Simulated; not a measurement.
# Rb2CoAgF6 (Fm-3m): G0W0 on DFT+U starts

How do the start's gap and the G0W0 gap of Rb2CoAgF6 (Fm-3m) follow the U on Co d?

Program: an electronic-structure code. Level of theory: G0W0 on a series of starts, plane waves, PAW. Results are calculated unless marked as measured.

Most raw output is cut from this account.

In doubt: one-shot GW on d or f shells is unsure, so the values of those runs are not to be relied on.

## (1) Starting point

Symmetry: Fm-3m, No. 225, cubic system. The conventional cell has a = 8.604 Å, b = 8.604 Å, c = 8.604 Å, α = 90.00°, β = 90.00°, γ = 90.00°. Rb has 12 F at 3.05 Å nearest. Co has 6 F at 1.90 Å nearest. Nearest to Ag lie 6 F at 2.41 Å. Nearest to F lie 1 Co at 1.90 Å and 1 Ag at 2.41 Å and 4 Rb at 3.05 Å. Farther neighbours and most contacts between anions are not listed.

The cell and positions are those that the Materials Project relaxed with its own functionals (PBE, PBE+U or r2SCAN), kept fixed.

## (2) Start PBE

Now the one-shot GW correction: screening in the RPA, then the self-energy of the levels asked for. This step takes PAW set soft_1 files.

This step: G0W0 on PBE, plane waves, PAW; PAW set soft_1.

File input.yaml:

```yaml
crystal:
  lattice:
    - [0.0, 4.3018226235, 4.3018226235]
    - [4.3018226235, 0.0, 4.3018226235]
    - [4.3018226235, 4.3018226235, 0.0]
  atoms:
    - { symbol: Rb, position: [0.25, 0.25, 0.25] }
    - { symbol: Rb, position: [0.75, 0.75, 0.75] }
    - { symbol: Co, position: [0.0, 0.0, 0.0] }
    - { symbol: Ag, position: [0.5, 0.5, 0.5] }
    - { symbol: F, position: [0.220346, 0.220346, 0.779654] }
    - { symbol: F, position: [0.220346, 0.779654, 0.779654] }
    - { symbol: F, position: [0.779654, 0.779654, 0.220346] }
    - { symbol: F, position: [0.220346, 0.779654, 0.220346] }
    - { symbol: F, position: [0.779654, 0.220346, 0.779654] }
    - { symbol: F, position: [0.779654, 0.220346, 0.220346] }
kpoints:
  mp_grid: { grid: [2, 2, 2] }
hamiltonian:
  xc: pbe
  pseudopotentials: { kind: paw, paw: { folder: soft_1 } }
scf:
  occupations: { method: fixed }
gw:
  n_empty_bands: 664
  ecut_chi: 150.0
  qp_bands: [v3, c3]
  qp_kpoints: band_edges
  screening: { model: contour_deformation }
```

Started as:

```sh
$ dft run input.yaml --threads 2 --pin off --max-ram 92160MiB --backend cuda --events-out ev --progress --plain --runs-dir out --devices 1 --max-vram 13GiB
```

Run time: 17 s. Hardware: 1 × NVIDIA H100 80GB HBM3 (shared by 6 runs) with 2 threads of AMD EPYC 7R13 (Zen 3), shared host; peak memory 1.4 GiB; 11 s of CPU time.

Numbers from this step:

```yaml
bands_summed: 712
rpa_eps_infinity_on_this_mesh_eigenvalues: 4.058, 4.058, 4.058
plane_waves_in_the_screening_matrix: 645
q_points_in_the_mesh: 8
g0w0_gap_on_the_mesh: 2.577 eV
k_of_the_valence_top: 0, -0.5, -0.5
k_of_the_conduction_bottom: 0, -0.5, -0.5
starting_gap_on_the_mesh: 0.9391 eV
z_at_the_valence_top: 0.5831
z_at_the_conduction_bottom: 0.6416
least_direct_g0w0_gap_on_the_computed_points: 2.577 eV
```

The gap on the mesh goes from 0.94 eV to 2.58 eV, a correction of +1.64 eV. The program marks an edge row as in doubt. Between the two edge states, bare exchange in place of the xc potential would open the gap by 17.24 eV, and correlation takes back 15.61 eV.

## (3) Start PBE+U(Co-d,3)

A Hubbard term shifts the chosen shell in the start, and with it the screening and the orbitals.

This step: G0W0 on PBE+U, plane waves, PAW; PAW set soft_1.

input.yaml: that of step 2 with these lines changed.

```diff
@@ -20,2 +20,5 @@
   xc: pbe
+  hubbard:
+    projectors: ortho-atomic
+    sites: [{ species: Co, l: d, u_eff: 3.0 }]
   pseudopotentials: { kind: paw, paw: { folder: soft_1 } }
```

The job ended after 18 s (1 × NVIDIA H100 80GB HBM3 (shared by 6 runs) with 2 threads; peak memory 1.5 GiB; 23 s of CPU time).

Numbers from this step:

* bands summed: 712
* RPA ε∞ on this mesh (eigenvalues): 3.810, 3.810, 3.810
* plane waves in the screening matrix: 645
* q-points in the mesh: 8
* G0W0 gap on the mesh: 3.711 eV
* k of the valence top: 0, 0, -0.5
* k of the conduction bottom: 0, -0.5, -0.5
* starting gap on the mesh: 1.863 eV
* Z at the valence top: 0.6235
* Z at the conduction bottom: 0.6525
* least direct G0W0 gap on the computed points: 3.928 eV

Against the run with 2×2×2 mesh, 664 empty bands, screening to 150 eV, PAW set soft_1 files on PBE, the gap moves by +1.13 eV, while the start moved by +0.92 eV.

## (4) Start PBE+U(Co-d,5)

input.yaml: that of step 3 with these lines changed.

```diff
@@ -22,3 +22,3 @@
     projectors: ortho-atomic
-    sites: [{ species: Co, l: d, u_eff: 3.0 }]
+    sites: [{ species: Co, l: d, u_eff: 5.0 }]
   pseudopotentials: { kind: paw, paw: { folder: soft_1 } }
```

Wall time 17 s (1 × NVIDIA H100 80GB HBM3 (shared by 6 runs) with 2 threads); peak memory 1.4 GiB.

Numbers from this step:

- bands summed: 712
- RPA ε∞ on this mesh (eigenvalues): 3.647, 3.647, 3.647
- plane waves in the screening matrix: 645
- G0W0 gap on the mesh: 3.895 eV
- k of the valence top: 0, 0, -0.5
- k of the conduction bottom: 0, -0.5, -0.5
- starting gap on the mesh: 1.937 eV
- least direct G0W0 gap on the computed points: 4.203 eV

Against the run with 2×2×2 mesh, 664 empty bands, screening to 150 eV, PAW set soft_1 files on PBE+U(Co-d,3), the gap moves by +0.18 eV, while the start moved by +0.07 eV.

## (5) Start PBE+U(Co-d,8)

input.yaml: that of step 4 with these lines changed.

```diff
@@ -22,3 +22,3 @@
     projectors: ortho-atomic
-    sites: [{ species: Co, l: d, u_eff: 5.0 }]
+    sites: [{ species: Co, l: d, u_eff: 8.0 }]
   pseudopotentials: { kind: paw, paw: { folder: soft_1 } }
```

It took 14 s on 1 × NVIDIA H100 80GB HBM3 (shared by 6 runs) with 2 threads; peak memory 1.4 GiB; 17 s of CPU time.

Numbers from this step:

| Property | Result |
| --- | --- |
| bands summed | 712 |
| RPA ε∞ on this mesh (eigenvalues) | 3.410, 3.410, 3.410 |
| plane waves in the screening matrix | 645 |
| G0W0 gap on the mesh | 3.858 eV |
| k of the valence top | 0, 0, -0.5 |
| k of the conduction bottom | 0, -0.5, -0.5 |
| starting gap on the mesh | 2.067 eV |
| least direct G0W0 gap on the computed points | 4.174 eV |

Against the run with 2×2×2 mesh, 664 empty bands, screening to 150 eV, PAW set soft_1 files on PBE+U(Co-d,5), the gap moves by −0.04 eV, while the start moved by +0.13 eV.

## (6) The series

All with 2×2×2 mesh, 664 empty bands, screening to 150 eV, PAW set soft_1 files. Times are wall times on 1 × NVIDIA H100 80GB HBM3 (shared by 6 runs) with 2 threads of AMD EPYC 7R13 (Zen 3), shared host, good to a factor of about two.

```
U on Co d (eV)  starting gap (eV)  G0W0 gap (eV)  shift (eV)  mean RPA ε∞  time
             0               0.94           2.58       +1.64         4.06  17 s
             3               1.86           3.71       +1.85         3.81  18 s
             5               1.94           3.89       +1.96         3.65  17 s
             8               2.07           3.86       +1.79         3.41  14 s
```

## (7) What came out

```json
{
 "PBE": "start 0.94 eV, G0W0 2.58 eV",
 "PBE+U(Co-d,3)": "start 1.86 eV, G0W0 3.71 eV",
 "PBE+U(Co-d,5)": "start 1.94 eV, G0W0 3.89 eV",
 "PBE+U(Co-d,8)": "start 2.07 eV, G0W0 3.86 eV",
 "known limits": "not at the basis limit; no spin polarisation; d shell near the gap, gap tends to lie low; d states lean on the start; no spin-orbit coupling; coarse k mesh"
}
```

What this shows: From 0 to 8 eV the starting gap changes by +1.13 eV and the G0W0 gap by +1.28 eV, while the mean ε∞ goes from 4.06 to 3.41. The correction stays positive over the whole series, so no start here reproduces itself. Bands and cutoff are finite, so the gap is not at the basis limit. The miss can reach some tenths of an eV and take either sign; the mesh is an error of its own. The 2×2×2 mesh is coarse for this cell (its supercell is 12 Å along the shortest edge). The RPA ε∞ on it, from the PBE start, is 4.06; such meshes misread the long-range screening, most where the gap is narrow. The runs have no spin polarisation. For a closed low-spin shell that is the natural state; where a d or f shell is open it is a constraint, and the gap is then not the crystal's own. A d shell, filled or nearly so, lies near the gap. One-shot GW converges very slowly in bands there, not always from below, and on a semilocal start the gap tends to come out low; starts rich in exact exchange can overshoot instead. With d states at the gap, one-shot GW leans hard on its start. The many-body steps are scalar-relativistic: spin-orbit coupling is not in them. The program marks a band-edge row as in doubt, so the gap is less sure than its digits.

[Paths, hosts, dates, memory and timing lines, banners, echoed tables and standing remarks are left out of the program output.]

[Logs are printed without paths, hosts, clocks, repeated set-up lines and the standing remarks that a program may print on its own settings, such as how far it seeks lower states.]

[Runs of the session that timed out or met a known fault of the program may be left out.]

[Cells called generated may have been cut or substituted from an entry of the Crystallography Open Database or the Materials Project.]

[Hosts, paths, dates, database ids (printed as entryN), source tags and the programs' standing remarks are cut or masked in the printed files.]
